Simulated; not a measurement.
# The (100) face of CsCl-type ZnAg (slab Zn3Ag4): surface electronic structure, part 3 of 3

Wanted: the bands by layer, the work function or ionisation potential, and valence spectra of the (100) face of CsCl-type ZnAg (slab Zn3Ag4). Spin–orbit coupling is left out of the bands unless a step names it.

DFT, LDA, plane-wave PAW, default files, scalar-relativistic.

So far, work function, upper face (eV): step 3 (relaxation) 4.70.

## Step 4: Layer-resolved bands, DOS and potential (continued)

The planar mean, electrostatic potential oscillates, so the rows of the table below give means over windows of 1 Å about each position, cut where the curve ends. Its maxima inside the range that stand out by 2 % of the span (Å: eV): 8.9: -7.18, 10.3: -4.94, 12.0: -4.45, 13.4: -4.45, 15.1: -4.94, 16.6: -7.18. Its minima: 8.3: -8.59, 9.6: -8.29, 11.2: -8.83, 12.7: -7.95, 14.3: -8.83, 15.8: -8.29, 17.1: -8.59.

From the Fermi level. Planar mean, electrostatic potential against z; means over each step:

| z (Å) | planar mean, electrostatic potential (eV) |
| --- | --- |
| 0 | 4.64 |
| 1 | 4.64 |
| 2 | 4.64 |
| 3 | 4.64 |
| 4 | 4.64 |
| 5 | 4.63 |
| 6 | 4.51 |
| 7 | 2.82 |
| 8 | -6.16 |
| 9 | -7.55 |
| 10 | -6.57 |
| 11 | -7.67 |
| 12 | -5.62 |
| 13 | -6.54 |
| 14 | -7.10 |
| 15 | -6.14 |
| 16 | -7.67 |
| 17 | -7.81 |
| 18 | -0.891 |
| 19 | 4.20 |
| 20 | 4.61 |
| 21 | 4.64 |
| 22 | 4.64 |
| 23 | 4.64 |
| 24 | 4.64 |
| 25 | 4.64 |

Shapes are the site's partial DOS without matrix elements, which overweights lines from ligand s bands. Table of intensity by emission energy less the core level's binding energy, zero at the Fermi level; read off at these points; values in % of the unpolarised maximum:

| emission energy less the core level's binding energy (eV) | Ag L-beta2 | Zn L-alpha |
| --- | --- | --- |
| -11.00 | 5.68 | 1.64 |
| -10.50 | 6.87 | 2.26 |
| -10.00 | 8.48 | 3.35 |
| -9.50 | 10.8 | 5.54 |
| -9.00 | 14.0 | 11.2 |
| -8.50 | 18.6 | 29.7 |
| -8.00 | 24.5 | 73.2 |
| -7.58 | 30.3 | 99.7 |
| -7.50 | 31.5 | 99.2 |
| -7.00 | 40.4 | 63.9 |
| -6.50 | 52.8 | 27.6 |
| -6.00 | 68.9 | 14.1 |
| -5.50 | 86.0 | 9.68 |
| -5.00 | 97.8 | 7.73 |
| -4.68 | 100.0 | 6.66 |
| -4.50 | 98.8 | 6.08 |
| -4.00 | 87.4 | 4.27 |
| -3.50 | 68.5 | 2.54 |
| -3.00 | 49.9 | 1.59 |
| -2.50 | 35.8 | 1.16 |
| -2.00 | 26.4 | 0.937 |
| -1.50 | 20.0 | 0.785 |
| -1.00 | 15.5 | 0.662 |
| -0.50 | 12.2 | 0.552 |
| 0.00 | 9.72 | 0.445 |
| 0.50 | 7.81 | 0.360 |
| 1.00 | 6.39 | 0.305 |

Table of broadened DOS, unweighted empty DOS by E, zero at the Fermi level; read off at these points:

| E (eV) | broadened DOS, unweighted empty DOS (states/eV/cell) |
| --- | --- |
| -0.93 | 1.3e-5 |
| -0.72 | 5.7e-4 |
| -0.53 | 0.0114 |
| -0.42 | 0.0380 |
| -0.23 | 0.244 |
| -0.03 | 0.813 |
| 0.17 | 1.57 |
| 0.28 | 1.86 |
| 0.38 | 2.00 |
| 0.47 | 1.99 |
| 0.68 | 1.70 |
| 0.88 | 1.49 |
| 0.97 | 1.50 |
| 1.18 | 1.65 |
| 1.38 | 1.76 |
| 1.57 | 1.84 |
| 1.68 | 1.92 |
| 1.88 | 2.19 |
| 2.08 | 2.52 |
| 2.27 | 2.83 |
| 2.38 | 2.93 |
| 2.48 | 2.99 |
| 2.58 | 2.98 |
| 2.77 | 2.82 |

Recipe: projected DOS times atomic cross section and asymmetry factor (unpolarised light, 54.7° from the beam), occupied states only, Fermi edge at 20 K, a Lorentzian width of 0.1 eV growing by 0 eV per eV of binding energy, and a resolution of 0.2 eV. Each atom is damped by exp[−depth/(λ cos θ)], θ = 0° from the normal, λ from the universal curve. Curves are cut 10 eV under the photon energy, above any shell that the free atom's threshold puts out of reach, or at the lower edge of the window: 11.2 eV at 21.2 eV, 11.2 eV at 60 eV, 11.2 eV at 1486.7 eV and 11.2 eV at 9251.7 eV. A star in tables and legends marks shells that hold the states left over by the projection (2.5 % of the filled ones), a stand-in for orbitals that the files don't project on. Matrix elements of the solid and inelastic losses aren't modelled, nor non-dipole terms, which matter above 3 keV.

Share of each shell in the spectrum's area (%), by photon energy:

| shell | 21.2 eV | 60 eV | 1486.7 eV | 9251.7 eV |
| --- | --- | --- | --- | --- |
| Ag 5s | 0.1 | 0.1 | 1.1 | 12.9 |
| Ag 4d | 86.2 | 70.4 | 69.8 | 67.4 |
| Zn 4s | 0.1 | 0.2 | 1.3 | 10.3 |
| Zn 3d | 13.5 | 29.4 | 27.7 | 8.8 |

Cross sections used, in Mb an electron:

| shell | 21.2 eV | 60 eV | 1486.7 eV | 9251.7 eV |
| --- | --- | --- | --- | --- |
| Ag 5s | 0.011 | 0.021 | 2.7e-4 | 7.7e-6 |
| Ag 4d | 1.9 | 1.5 | 0.0021 | 4.9e-6 |
| Zn 4s | 0.018 | 0.040 | 4.0e-4 | 7.9e-6 |
| Zn 3d | 0.39 | 0.93 | 0.0011 | 8.4e-7 |

Regions along c: top from 15.1 to 21.2 Å, middle from 10.6 to 14.9 Å.

States with weight above 0.08 nearest the zero at M of the zone, within the window kept, -8.0 to 3.4 eV (levels that the program groups as degenerate share a row):

| E (eV) | weight, total | weight, top | weight, middle |
| --- | --- | --- | --- |
| -3.48 | 1.00 | 0.50 | 0.00 |
| -3.48 | 1.00 | 0.50 | 0.00 |
| -1.00 | 2.00 | 0.43 | 1.04 |
| 0.40 | 2.00 | 0.69 | 0.54 |
| 1.36 | 1.00 | 0.01 | 0.98 |
| 1.84 | 1.00 | 0.34 | 0.24 |
| 1.94 | 1.00 | 0.38 | 0.18 |
| 2.24 | 1.00 | 0.13 | 0.70 |
| 2.34 | 2.00 | 0.63 | 0.71 |
| 2.69 | 1.00 | 0.36 | 0.23 |

States with weight above 0.08 nearest the zero at Γ of the zone, within the window kept, -8.0 to 3.4 eV (levels that the program groups as degenerate share a row):

| E (eV) | weight, total | weight, top | weight, middle |
| --- | --- | --- | --- |
| -4.44 | 1.00 | 0.02 | 0.94 |
| -4.37 | 1.00 | 0.02 | 0.94 |
| -4.12 | 2.00 | 0.88 | 0.23 |
| -4.03 | 2.00 | 0.73 | 0.50 |
| -3.88 | 1.00 | 0.50 | 0.01 |
| -3.88 | 1.00 | 0.50 | 0.01 |
| -2.43 | 1.00 | 0.31 | 0.33 |
| -1.52 | 1.00 | 0.41 | 0.14 |
| 0.48 | 1.00 | 0.31 | 0.36 |
| 2.79 | 1.00 | 0.38 | 0.16 |

The largest force component on a free atom is 0.035 eV/Å, a little over the usual target of 0.03 eV/Å. The work function differs by 0.06 eV from that of the relaxation's coarser mesh, a measure of the mesh error. At the Fermi level the DOS is 1.58 states/eV a cell.

## Step 5: Summary of results

| Item | Value |
| --- | --- |
| work function | 4.64 eV |
| Zn 3d centre of the filled part above −10 eV, from the plotted curve, middle | -7.36 eV |
| Ag 4d centre of the filled part above −10 eV, from the plotted curve, layer 1 | -4.57 eV |
| Ag 4d centre of the filled part above −10 eV, from the plotted curve, layer 3 | -5.12 eV |

In words: The Fermi level of the (100) face of CsCl-type ZnAg (slab Zn3Ag4) lies 4.64 eV below the vacuum. Only the strongest levels a point were stored, too few to count surface states. At 21.2 eV the valence spectrum has its highest listed peaks within 10.8 eV at 4.2 eV (Ag 4d), 4.8 eV (Ag 4d) and 7.6 eV (Zn 3d). At 1486.7 eV the valence spectrum has its highest listed peaks within 10.8 eV at 4.2 eV (Ag 4d), 4.8 eV (Ag 4d) and 7.6 eV (Zn 3d). The shell named is the one with most of the intensity, cross sections included, not always the one with most states there. In the main run, from 1486.7 eV towards hard X-rays the Ag 5s share grows by 12 points, as its cross section falls more slowly with photon energy than those of the shells it gains on. Semilocal functionals put filled localised shells such as Ag 4d too near the top of the filled states. Small or evenly spaced maxima in the DOS and spectra can be ripples of the k-mesh or the slab's few quantum-well levels. Spin–orbit coupling is left out, which matters for the heavy atoms here. The slab's own atoms span 8.9 Å, so bulk bands appear as a few quantum-well levels, and states of the two faces can mix.

Run times and hardware (LDA, cutoff 420 eV), all on 4 threads of Arm Neoverse V1, shared host:

| run | formula | atoms | k-mesh | dense mesh | wall time |
| --- | --- | --- | --- | --- | --- |
| SCF, fields at the nuclei and DOS | ZnAg | 2 | 12×12×12 | 18×18×18 | 6.5 s |
| relaxation of atoms | Zn3Ag4 | 7 | 10×10×1 | – | 18 s |
| SCF, states at listed k-points, fields at the nuclei and DOS | Zn3Ag4 | 7 | 12×12×1 | – | 22 s |

[Hosts, paths, dates, database ids (printed as entryN), source tags and the programs' standing remarks are cut or masked in the printed files.]

[Maps of the electrostatic potential energy from the program leave out the sawtooth potential of an applied field or a dipole correction, so their vacuum need not be flat; work functions include it.]
